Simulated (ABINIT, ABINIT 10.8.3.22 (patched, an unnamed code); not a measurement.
## Converging GW for LiBH4 (F-43m) in ABINIT

Aim: raise bands and screening cutoff together for LiBH4 (F-43m) and follow gap and time.

Main program and level: ABINIT 10.8.3.22 (patched build); PBEsol and many-body steps on it, plane waves.

**1. Starting point**

The structure is cubic, space group F-43m (No. 216). The conventional cell has a = 5.711 Å, b = 5.711 Å, c = 5.711 Å, α = 90.00°, β = 90.00°, γ = 90.00°. Nearest to Li lie 12 H at 2.37 Å. Nearest to B lie 4 H at 1.22 Å. Nearest to H lie 1 B at 1.22 Å. Farther neighbours are not listed.

The cell and positions are those that the Materials Project relaxed with its own functionals (PBE, PBE+U or r2SCAN), kept fixed.

**2. Empty states on the mesh, 4×4×4 mesh, 157 bands**

This step: ABINIT 10.8.3.22 (patched build); DFT, PBEsol, plane waves, norm-conserving pseudopotentials.

The sums over transitions need many empty states on a uniform mesh; this step solves for them.

Contents of run.abi:

```
acell 3*1.0 Angstrom
rprim 
  0.000000000000 2.855319000000 2.855319000000
  2.855319000000 0.000000000000 2.855319000000
  2.855319000000 2.855319000000 -0.000000000000
ntypat 3
znucl 3 5 1
natom 6
typat 1 2 3 3 3 3
xred 
  0.000000000000 0.000000000000 0.000000000000
  0.500000000000 0.500000000000 0.500000000000
  0.376786667500 0.376786667500 0.376786667500
  0.869639997500 0.376786667500 0.376786667500
  0.376786667500 0.376786667500 0.869639997500
  0.376786667500 0.869639997500 0.376786667500
pp_dirpath "pseudos"
pseudos "Li.upf, B.upf, H.upf"
ecut 34
ngkpt 4 4 4
nshiftk 1
shiftk 0 0 0
kptopt 1
chksymbreak 0
iscf -2
irdden 1
istwfk *1
nband 157
nbdbuf 14
tolwfr 1e-09
nstep 60
prtvol 0
indata_prefix "in"
outdata_prefix "out"
tmpdata_prefix "tmp"
```

On the command line:

```bash
$ abinit run.abi > log
```

Numbers of over 12 decimals in the logs are rounded to 6 here.

Log:

```text
.Version 10.8.3.22 of ABINIT. v10.8.2 released Aug 2026.

 Symmetries : space group F-4 3 m (#216); Bravais cF (face-center cubic)
[... echo of the input left out ...]
== DATASET  1 ==================================================================
-   mpi_nproc: 1, omp_nthreads: -1 (-1 if OMP is not activated)

--- !DatasetInfo
iteration_state: {dtset: 1, }
dimensions: {natom: 6, nkpt: 8, mband: 157, nsppol: 1, nspinor: 1, nspden: 1, mpw: 2996, }
cutoff_energies: {ecut:  34.0, pawecutdg:  -1.0, }
[...]
3.84443    3.89112    3.89112    3.89112    4.05679    4.05679    4.16467    4.21194
   4.21194    4.21194    4.25436    4.25436    4.25436    4.27851    4.32857    4.32932
   4.33094    4.33449    4.34123    4.34347    4.34440
 prteigrs : prtvol=0 or 1, do not print more k-points.

== END DATASET(S) ==============================================================
================================================================================

 -outvars: echo values of variables after computation  --------
            nband         157
             nkpt           8
          spgroup         216
 [... the other variables as echoed above ...]

 Calculation completed.
```

Wall time 97 s (1 MPI rank of Arm Neoverse V2, shared host); peak memory 0.13 GiB.

Numbers from this step:

* gap: 5.992 eV
* k of the valence top: 0, 0, 0
* k of the conduction bottom: 0.5, 0, 0
* least direct gap: 6.297 eV
* k points computed: 8
* lowest point of the top converged band, above the valence top: 113.4688 eV

On this mesh the gap is 5.992 eV.

The density comes from a self-consistent run that is not shown.

**3. Screening, 4×4×4 mesh, 22 bands, screening to 76.2 eV**

The RPA dielectric matrix is built and inverted for each q.

This step: RPA screening on PBEsol, plane waves, norm-conserving pseudopotentials.

run.abi, as its differences from that of step 2:

```diff
@@ -24,10 +24,11 @@
 chksymbreak 0
-iscf -2
-irdden 1
 istwfk *1
-nband 157
-nbdbuf 14
-tolwfr 1e-09
-nstep 60
-prtvol 0
+occopt 1
+irdwfk 1
+optdriver 3
+nband 22
+ecuteps 2.8
+inclvkb 2
+awtr 1
+symchi 1
 indata_prefix "in"
```

On the command line:

```bash
$ abinit run.abi > log
```

Log:

```text
.Version 10.8.3.22 of ABINIT. v10.8.2 released Aug 2026.

 Symmetries : space group F-4 3 m (#216); Bravais cF (face-center cubic)
[... echo of the input left out ...]
== DATASET  1 ==================================================================
-   mpi_nproc: 1, omp_nthreads: -1 (-1 if OMP is not activated)

--- !DatasetInfo
iteration_state: {dtset: 1, }
dimensions: {natom: 6, nkpt: 8, mband: 22, nsppol: 1, nspinor: 1, nspden: 1, mpw: 2996, }
cutoff_energies: {ecut:  34.0, pawecutdg:  -1.0, }
electrons: {nelect:   1.00000000E+01, charge:   0.00000000E+00, occopt:   1.00000000E+00, tsmear:   1.00000000E-02, }

 SCREENING: Calculation of the susceptibility and dielectric matrices

 Based on a program developped by R.W. Godby, V. Olevano, G. Onida, and L. Reining.
 Incorporated in ABINIT by V. Olevano, G.-M. Rignanese, and M. Torrent.
.Using double precision arithmetic ; gwpc =  8

[... cell and pseudopotentials left out ...]
--------------------------------------------------------------------------------

 ==== K-mesh for the wavefunctions ====
 Number of points in the irreducible wedge :     8
[... list of points left out ...]
 Together with 24 symmetry operations and time-reversal symmetry
 yields    64 points in the full Brillouin Zone.

 ==== Q-mesh for the screening function ====
 Number of points in the irreducible wedge :     8
[... list of points left out ...]
 Together with 24 symmetry operations and time-reversal symmetry
 yields    64 points in the full Brillouin Zone.

 setmesh: FFT mesh size selected  =    25x   25x   25
          total number of points  =        15625

 vcoul_init : cutoff-mode = AUXILIARY_FUNCTION
 q-points for optical limit:   1
     1)      0.000010    0.000020    0.000030

- screening: taking advantage of time-reversal symmetry
- Maximum band index for partially occupied states nbvw = 5
- Remaining bands to be divided among processors   nbcw = 17
- Number of bands treated by each node ~17

 Number of electrons calculated from density =   10.0000; Expected =   10.0000
 average of density, n =  0.031828
 r_s =    1.9575
 omega_plasma =   17.2092 [eV]

 calculating chi0 at frequencies [eV] :
  1    0.000000E+00    0.000000E+00
  2    0.000000E+00    1.720919E+01

--------------------------------------------------------------------------------
  q-point number  1        q = ( 0.000000, 0.000000, 0.000000) [r.l.u.]
--------------------------------------------------------------------------------
[... chi0 elements left out ...]
 For q-point:  0.000010 0.000020 0.000030
  dielectric constant =   2.9037
  dielectric constant without local fields =   3.2537

  Average fulfillment of the sum rule on Im[epsilon] for q-point    1 :     39.66  [%]
[... wings left out ...]
  q-point number  2        q = ( 0.250000, 0.000000, 0.000000) [r.l.u.]
--------------------------------------------------------------------------------
[... chi0 elements left out ...]
  Average fulfillment of the sum rule on Im[epsilon] for q-point    2 :     66.68  [%]

 [... 6 further q-points ...]
```

Wall time 4.4 s (1 MPI rank); peak memory 0.14 GiB.

Numbers from this step:

| Property | Result |
| --- | --- |
| ε∞ with local fields, on this mesh, along the program's q direction | 2.904 |
| the same without local fields | 3.254 |
| plasma frequency | 17.21 eV |
| plane waves in the screening matrix | 65 |

Local fields lower ε∞ by 11 %. On a Γ-centred mesh this coarse the value itself is usually too large, while a short band sum pulls it down.

**4. 22 bands, 76.2 eV**

The self-energy is evaluated for the states that the input lists, and the levels follow from it, in one-shot runs by the linearised quasiparticle equation.

This step: G0W0 on PBEsol, plane waves, norm-conserving pseudopotentials.

run.abi, as its differences from that of step 3:

```diff
@@ -27,8 +27,17 @@
 irdwfk 1
-optdriver 3
+optdriver 4
 nband 22
+gwcalctyp 0
+ecutsigx 34
+symsigma 1
+nkptgw 2
+kptgw 
+  0.0000000000 0.0000000000 0.0000000000
+  0.5000000000 0.0000000000 0.0000000000
+bdgw 
+  3 9
+  4 8
 ecuteps 2.8
-inclvkb 2
-awtr 1
-symchi 1
+irdscr 1
+ppmodel 1
 indata_prefix "in"
```

On the command line:

```bash
$ abinit run.abi > log
```

Log:

```text
.Version 10.8.3.22 of ABINIT. v10.8.2 released Aug 2026.

 Symmetries : space group F-4 3 m (#216); Bravais cF (face-center cubic)
[... echo of the input left out ...]
== DATASET  1 ==================================================================
-   mpi_nproc: 1, omp_nthreads: -1 (-1 if OMP is not activated)

--- !DatasetInfo
iteration_state: {dtset: 1, }
dimensions: {natom: 6, nkpt: 8, mband: 22, nsppol: 1, nspinor: 1, nspden: 1, mpw: 2996, }
cutoff_energies: {ecut:  34.0, pawecutdg:  -1.0, }
electrons: {nelect:   1.00000000E+01, charge:   0.00000000E+00, occopt:   1.00000000E+00, tsmear:   1.00000000E-02, }

 SIGMA: Calculation of the GW corrections

 Based on a program developped by R.W. Godby, V. Olevano, G. Onida, and L. Reining.
 Incorporated in ABINIT by V. Olevano, G.-M. Rignanese, and M. Torrent.
.Using double precision arithmetic ; gwpc =  8

[... cell and pseudopotentials left out ...]
--------------------------------------------------------------------------------

 ==== K-mesh for the wavefunctions ====
 Number of points in the irreducible wedge :     8
[... list of points left out ...]
 Together with 24 symmetry operations and time-reversal symmetry
 yields    64 points in the full Brillouin Zone.

 ==== Q-mesh for screening function ====
 Number of points in the irreducible wedge :     8
[... list of points left out ...]
 Together with 24 symmetry operations and time-reversal symmetry
 yields    64 points in the full Brillouin Zone.

 vcoul_init : cutoff-mode = AUXILIARY_FUNCTION
 q-points for optical limit:   1
     1)      0.000010    0.000020    0.000030
 setmesh: FFT mesh size selected  =    45x   45x   45
          total number of points  =        91125

 Number of electrons calculated from density =   10.0000; Expected =   10.0000
 average of density, n =  0.031828
 r_s =    1.9575
 omega_plasma =   17.2092 [eV]

 === KS Band Gaps ===
  >>>> For spin  1
   Minimum direct gap =   6.2975 [eV], located at k-point      :   0.5000  0.0000  0.0000
   Fundamental gap    =   5.9924 [eV], Top of valence bands at :   0.0000  0.0000  0.0000
                                       Bottom of conduction at :   0.5000  0.0000  0.0000
 SIGMA fundamental parameters:
 PLASMON POLE MODEL  1
 number of plane-waves for SigmaX                 2975
 number of plane-waves for SigmaC and W             65
 number of plane-waves for wavefunctions          2975
 number of bands                                    22
 number of independent spin polarizations            1
 number of spinorial components                      1
 number of k-points in IBZ                           8
 number of q-points in IBZ                           8
 number of symmetry operations                      24
 number of k-points in BZ                           64
 number of q-points in BZ                           64
 number of frequencies for dSigma/dE                 9
 frequency step for dSigma/dE [eV]                0.25
 number of omega for Sigma on real axis              0
 max omega for Sigma on real axis  [eV]           0.00
 zcut for avoiding poles [eV]                     0.10

 EPSILON^-1 parameters (SCR file):
 dimension of the eps^-1 matrix on file             65
 dimension of the eps^-1 matrix used                65
 number of plane-waves for wavefunctions          2975
 number of bands                                    22
 number of q-points in IBZ                           8
 number of frequencies                               2
 number of real frequencies                          1
 number of imag frequencies                          1

 matrix elements of self-energy operator (all in [eV])

 Perturbative Calculation

--- !SelfEnergy_ee
iteration_state: {dtset: 1, }
kpoint     : [   0.000,    0.000,    0.000, ]
spin       : 1
KS_gap     :    7.219
QP_gap     :    9.810
Delta_QP_KS:    2.591
data: !SigmaeeData |
     Band     E0 <VxcDFT>   SigX SigC(E0)      Z dSigC/dE  Sig(E)    E-E0       E
        3  -1.929 -12.774 -16.783   2.758   0.805  -0.242 -13.781  -1.007  -2.936
        4  -1.929 -12.774 -16.783   2.758   0.805  -0.242 -13.781  -1.007  -2.936
        5  -1.929 -12.774 -16.783   2.758   0.805  -0.242 -13.781  -1.007  -2.936
        6   5.290  -9.998  -5.046  -3.037   0.828  -0.208  -8.413   1.585   6.874
        7   6.874  -8.805  -3.908  -2.852   0.842  -0.188  -7.084   1.720   8.594
        8   6.874  -8.805  -3.908  -2.852   0.842  -0.188  -7.084   1.720   8.594
[...]
--- !SelfEnergy_ee
iteration_state: {dtset: 1, }
kpoint     : [   0.500,    0.000,    0.000, ]
spin       : 1
KS_gap     :    6.297
QP_gap     :    8.731
Delta_QP_KS:    2.433
data: !SigmaeeData |
     Band     E0 <VxcDFT>   SigX SigC(E0)      Z dSigC/dE  Sig(E)    E-E0       E
[...]
6   4.063  -8.521  -4.170  -2.712   0.844  -0.185  -7.138   1.382   5.446
        7   6.420  -7.795  -3.007  -2.928   0.847  -0.181  -6.220   1.575   7.995
        8   6.420  -7.795  -3.007  -2.928   0.847  -0.181  -6.220   1.575   7.995

== END DATASET(S) ==============================================================
================================================================================

 -outvars: echo values of variables after computation  --------
           etotal      0.0000000000E+00
            nband          22
             nkpt           8
          spgroup         216
 [... the other variables as echoed above ...]

 Calculation completed.
```

It took 3.1 s on 1 MPI rank; peak memory 0.18 GiB.

This step gave:

```yaml
g0w0_gap_on_the_points_computed: 8.382 eV
starting_gap_on_the_mesh: 5.992 eV
k_of_the_valence_top: 0, 0, 0
k_of_the_conduction_bottom: 0.5, 0, 0
z_at_the_valence_top: 0.805
z_at_the_conduction_bottom: 0.844
least_direct_g0w0_gap_on_the_computed_points: 8.731 eV
```

The gap on the mesh goes from 5.99 eV to 8.38 eV, a correction of +2.39 eV.

**5. Screening, 4×4×4 mesh, 61 bands, screening to 141.5 eV**

This step: RPA screening on PBEsol, plane waves, norm-conserving pseudopotentials.

run.abi, as its differences from that of step 4:

```diff
@@ -27,17 +27,8 @@
 irdwfk 1
-optdriver 4
-nband 22
-gwcalctyp 0
-ecutsigx 34
-symsigma 1
-nkptgw 2
-kptgw 
-  0.0000000000 0.0000000000 0.0000000000
-  0.5000000000 0.0000000000 0.0000000000
-bdgw 
-  3 9
-  4 8
-ecuteps 2.8
-irdscr 1
-ppmodel 1
+optdriver 3
+nband 61
+ecuteps 5.2
+inclvkb 2
+awtr 1
+symchi 1
 indata_prefix "in"
```

On the command line:

```bash
$ abinit run.abi > log
```

Log:

```text
.Version 10.8.3.22 of ABINIT. v10.8.2 released Aug 2026.

 Symmetries : space group F-4 3 m (#216); Bravais cF (face-center cubic)
[... echo of the input left out ...]
== DATASET  1 ==================================================================
-   mpi_nproc: 1, omp_nthreads: -1 (-1 if OMP is not activated)

--- !DatasetInfo
iteration_state: {dtset: 1, }
dimensions: {natom: 6, nkpt: 8, mband: 61, nsppol: 1, nspinor: 1, nspden: 1, mpw: 2996, }
cutoff_energies: {ecut:  34.0, pawecutdg:  -1.0, }
electrons: {nelect:   1.00000000E+01, charge:   0.00000000E+00, occopt:   1.00000000E+00, tsmear:   1.00000000E-02, }

 SCREENING: Calculation of the susceptibility and dielectric matrices

 Based on a program developped by R.W. Godby, V. Olevano, G. Onida, and L. Reining.
 Incorporated in ABINIT by V. Olevano, G.-M. Rignanese, and M. Torrent.
.Using double precision arithmetic ; gwpc =  8

[... cell and pseudopotentials left out ...]
--------------------------------------------------------------------------------

 ==== K-mesh for the wavefunctions ====
 Number of points in the irreducible wedge :     8
[... list of points left out ...]
 Together with 24 symmetry operations and time-reversal symmetry
 yields    64 points in the full Brillouin Zone.

 ==== Q-mesh for the screening function ====
 Number of points in the irreducible wedge :     8
[... list of points left out ...]
 Together with 24 symmetry operations and time-reversal symmetry
 yields    64 points in the full Brillouin Zone.

 setmesh: FFT mesh size selected  =    27x   27x   27
          total number of points  =        19683

 vcoul_init : cutoff-mode = AUXILIARY_FUNCTION
 q-points for optical limit:   1
     1)      0.000010    0.000020    0.000030

- screening: taking advantage of time-reversal symmetry
- Maximum band index for partially occupied states nbvw = 5
- Remaining bands to be divided among processors   nbcw = 56
- Number of bands treated by each node ~56

 Number of electrons calculated from density =   10.0000; Expected =   10.0000
 average of density, n =  0.031828
 r_s =    1.9575
 omega_plasma =   17.2092 [eV]

 calculating chi0 at frequencies [eV] :
  1    0.000000E+00    0.000000E+00
  2    0.000000E+00    1.720919E+01

--------------------------------------------------------------------------------
  q-point number  1        q = ( 0.000000, 0.000000, 0.000000) [r.l.u.]
--------------------------------------------------------------------------------
[... chi0 elements left out ...]
 For q-point:  0.000010 0.000020 0.000030
  dielectric constant =   2.8962
  dielectric constant without local fields =   3.2688

  Average fulfillment of the sum rule on Im[epsilon] for q-point    1 :     74.46  [%]
[... wings left out ...]
  q-point number  2        q = ( 0.250000, 0.000000, 0.000000) [r.l.u.]
--------------------------------------------------------------------------------
[... chi0 elements left out ...]
  Average fulfillment of the sum rule on Im[epsilon] for q-point    2 :     85.57  [%]

 [... 6 further q-points ...]
```

Run time: 15 s. Hardware: 1 MPI rank; peak memory 0.24 GiB.

This step gave:

```
ε∞ with local fields, on this mesh, along the program's q direction : 2.896
the same without local fields                                       : 3.269
plasma frequency                                                    : 17.21 eV
plane waves in the screening matrix                                 : 169
```

(Continued in part 2 of 2.)

[Paths, hosts, dates, memory and timing lines, banners, echoed tables and standing remarks are left out of the program output.]

[Logs are printed without paths, hosts, clocks, repeated set-up lines and the standing remarks that a program may print on its own settings, such as how far it seeks lower states.]

[Runs of the session that timed out or met a known fault of the program may be left out.]

[Hosts, paths, dates, database ids (printed as entryN), source tags and the programs' standing remarks are cut or masked in the printed files.]

[G0W0 gaps are taken among the corrected bands and points alone; a level outside them can change the order at an edge.]

[Where the unnamed code stands beside ABINIT at settings called matched, ABINIT's density can come from a denser mesh and the files from another edition; pairs whose starting gaps differed by over 0.03 eV were left out, so agreement reads better than it is.]
